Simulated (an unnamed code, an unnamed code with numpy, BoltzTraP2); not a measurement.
# Carriers in BP, part 2 of 2

How do electrons and holes move in BP? Find the band edges, their curvature and the transport coefficients against doping.

unnamed code; DFT LDA, scalar-relativistic, plane waves, PAW.

So far. Step 4 (Band mesh and path): The path shows an indirect gap of 1.20 eV (valence top at Γ, conduction bottom between Γ and X). The least direct gap is 3.38 eV. Step 7 (Effective masses): The refined gap is 1.183 eV, 4 meV under the value on the ground-state mesh, which misses an extremum. The valence top is threefold here, which spin–orbit coupling would split.

## 8. Boltzmann transport at constant relaxation time (continued)

Mean of the diagonal. Seebeck coefficient against p-type doping:

```csv
p-type doping (cm^-3),300 K (μV/K),600 K (μV/K),900 K (μV/K)
1.0e17,728,816,351
1.0e18,530,618,650
3.0e18,436,523,570
1.0e19,335,420,468
3.0e19,247,326,375
1.0e20,156,226,273
3.0e20,81.2,142,185
1.0e21,37.3,72.3,104
```

The density of states has structure finer than the step of the table below, so its rows give means over 0.2 eV, whole bins alone (the curve runs from -1.5 to 2.68 eV). Peaks (eV: height): -1.48: 0.571, 2.34: 0.54, 2.38: 0.539, 2.50: 0.576, 2.64: 0.608.

Table of density of states by energy, zero at the valence-band maximum; means over each step:

```csv
energy (eV),density of states (states/eV/cell)
-1.4,0.499
-1.2,0.409
-1.0,0.335
-0.8,0.276
-0.6,0.218
-0.4,0.169
-0.2,0.107
0.0,0.0252
0.2,0
0.4,0
0.6,0
0.8,0
1.0,0
1.2,0.0341
1.4,0.143
1.6,0.230
1.8,0.313
2.0,0.379
2.2,0.437
2.4,0.506
```

The hot, lightly doped rows show conduction by both carriers. Its onset is set by the gap, which a semilocal level does not get right.

Settings: bands on 24×24×24 points, 2526 star functions (5 a point), sums on 120×120×120; no shift of the gap.

The thermal density-of-states mass of electrons, 1.3 mₑ, agrees with 1.3 mₑ from the curvature and the valley count.

## 9. The same bands in BoltzTraP2

A public code on the same bands checks the own sums.

This step: DFT LDA, scalar-relativistic, plane waves, PAW; rigid bands, constant relaxation time (BoltzTraP2 26.3.1).

On the command line:

```sh
> btp2 -vv -n 2 interpolate -m 5 -e -0.1 -E 0.1 boltztrap.boltztrap
> btp2 -vv -n 2 integrate interpolation.bt2 250:800:250
```

It took 8.8 s on 2 threads of Arm Neoverse V1, shared host; peak memory 0.62 GiB.

Resolved: 1.6 or more steps of the interpolation mesh to the thermal or Fermi wavevector, and some 400 points in the thermal shell; interpolated between the rows of .condtens and .halltens to the stated doping; x, y and z agree. Transport, by row:

```csv
T (K),"doping (cm^-3, + holes)",mu - E_VBM (eV),S x (uV/K),sigma/tau x (1/(Ω m s)),kappa_e/tau x (W/(m K s)),"R_H xyz, B along z (cm³/C)",resolved by the mesh
250,-1.00e21,1.427,-32.1,6.62e19,4.18e14,-0.00455,no
250,-3.00e20,1.298,-78,2.36e19,1.28e14,-0.0171,no
250,-1.00e20,1.234,-134.4,8.20e18,4.26e13,-0.0538,no
250,-3.00e19,1.192,-217.1,2.50e18,1.27e13,-0.182,no
250,-1.00e19,1.163,-304,8.47e17,4.17e12,-0.544,no
250,-1.00e18,1.111,-499.2,8.54e16,4.10e11,-5.44,no
250,1.00e18,0.0634,501.2,8.23e16,4.34e11,5.82,no
250,1.00e19,0.0109,308,8.27e17,4.32e12,0.583,no
250,3.00e19,-0.0183,223.8,2.47e18,1.26e13,0.194,no
250,1.00e20,-0.0596,140.2,8.17e18,3.84e13,0.0571,no
250,3.00e20,-0.1232,71,2.31e19,1.28e14,0.0163,no
250,1.00e21,-0.2746,29.2,7.24e19,4.10e14,0.0038,no
500,-1.00e21,1.421,-70.6,6.70e19,7.78e14,-0.0043,no
500,-3.00e20,1.283,-133,2.26e19,2.27e14,-0.0166,no
500,-1.00e20,1.206,-211.4,7.82e18,7.45e13,-0.0518,yes
500,-3.00e19,1.143,-307.8,2.38e18,2.22e13,-0.175,yes
500,-1.00e19,1.092,-400.1,7.98e17,7.40e12,-0.527,yes
500,-1.00e18,0.9914,-597.4,8.00e16,7.37e11,-5.27,yes
500,1.00e18,0.182,595.7,7.97e16,6.93e11,5.47,yes
500,1.00e19,0.0813,398.2,7.96e17,6.94e12,0.545,yes
500,3.00e19,0.0305,305.4,2.38e18,2.09e13,0.181,yes
500,1.00e20,-0.033,207,7.85e18,7.04e13,0.0529,yes
500,3.00e20,-0.1125,124.6,2.28e19,2.25e14,0.0165,no
500,1.00e21,-0.2691,60.2,7.01e19,7.89e14,0.00453,no
750,-1.00e21,1.409,-104.6,6.66e19,1.12e15,-0.00414,yes
750,-3.00e20,1.258,-178.3,2.16e19,3.24e14,-0.0159,no
750,-1.00e20,1.163,-262.8,7.44e18,1.06e14,-0.0494,yes
750,-3.00e19,1.077,-362.6,2.26e18,3.17e13,-0.167,yes
750,-1.00e19,1.003,-456,7.56e17,1.05e13,-0.502,yes
750,-1.00e18,0.8531,-653.3,7.57e16,1.10e12,-5.03,yes
750,1.00e18,0.318,644.3,7.68e16,1.04e12,5.18,yes
750,1.00e19,0.1679,446.8,7.67e17,9.87e12,0.517,yes
750,3.00e19,0.0941,353,2.30e18,2.97e13,0.172,yes
750,1.00e20,0.0066,252.2,7.58e18,1.01e14,0.0507,yes
750,3.00e20,-0.0917,165.4,2.22e19,3.14e14,0.0162,no
750,1.00e21,-0.2597,88.4,6.89e19,1.11e15,0.00464,yes
```

## 10. Results

```yaml
gap: 1.183 eV, indirect
valence_band_maximum: Γ
conduction_band_minimum: Γ–X at 0.83
electron_masses_m: 0.225, 0.225, 1.23
electron_valleys: 6
hole_masses_along_100_from_the_top_branch_down_m: 0.346, 0.256, 0.256
hole_masses_along_111_from_the_top_branch_down_m: 0.641, 0.641, 0.132
seebeck_coefficient_at_300_k_n_type_1e19_cm_minus3_x_y_z: -333, -333, -333 µV/K
seebeck_coefficient_at_300_k_p_type_1e19_cm_minus3_x_y_z: 335, 335, 335 µV/K
```

**Reading.** BP has an indirect gap of 1.18 eV at this level, from Γ to Γ–X at 0.83, with conductivity masses of 0.31 mₑ (from the curvature) for electrons and 0.34 mₑ (thermal average) for holes. The conduction valley is strongly anisotropic: its heaviest mass is 5.5 times its lightest. The valence top is 3-fold degenerate, so holes have several branches whose masses depend on direction. At 1e20 cm⁻³ and 300 K the power factor over τ is about equal for electrons and holes. At low doping and high temperature, carriers excited across this gap cut the Seebeck coefficient and raise the Lorenz number. Between 1e17 and 1e18 cm⁻³ the Seebeck coefficient of holes falls by 198 µV/K, the (k/e) ln 10 = 198 µV/K a decade of a non-degenerate gas. The Lorenz number goes from 1.95 there (1.86 for one parabolic band at constant τ) to 2.37 at 1e21 cm⁻³, near the degenerate limit of 2.44, in 1e-8 V²/K². Semilocal functionals usually give gaps that are too small, and light masses that are too light along with them. The cell is held at the given size, where this functional leaves a pressure of -5.2 GPa; gaps, masses and elastic constants belong to that cell. Without spin–orbit coupling the valence top is threefold; the coupling would split off one band and change the heavy-hole masses.

[Launcher and loader lines and one remark on files are left out of these logs.]

[Logs are printed without paths, hosts, clocks, repeated set-up lines and the standing remarks that a program may print on its own settings, such as how far it seeks lower states.]

[Hosts, paths, dates, database ids (printed as entryN), source tags and the programs' standing remarks are cut or masked in the printed files.]
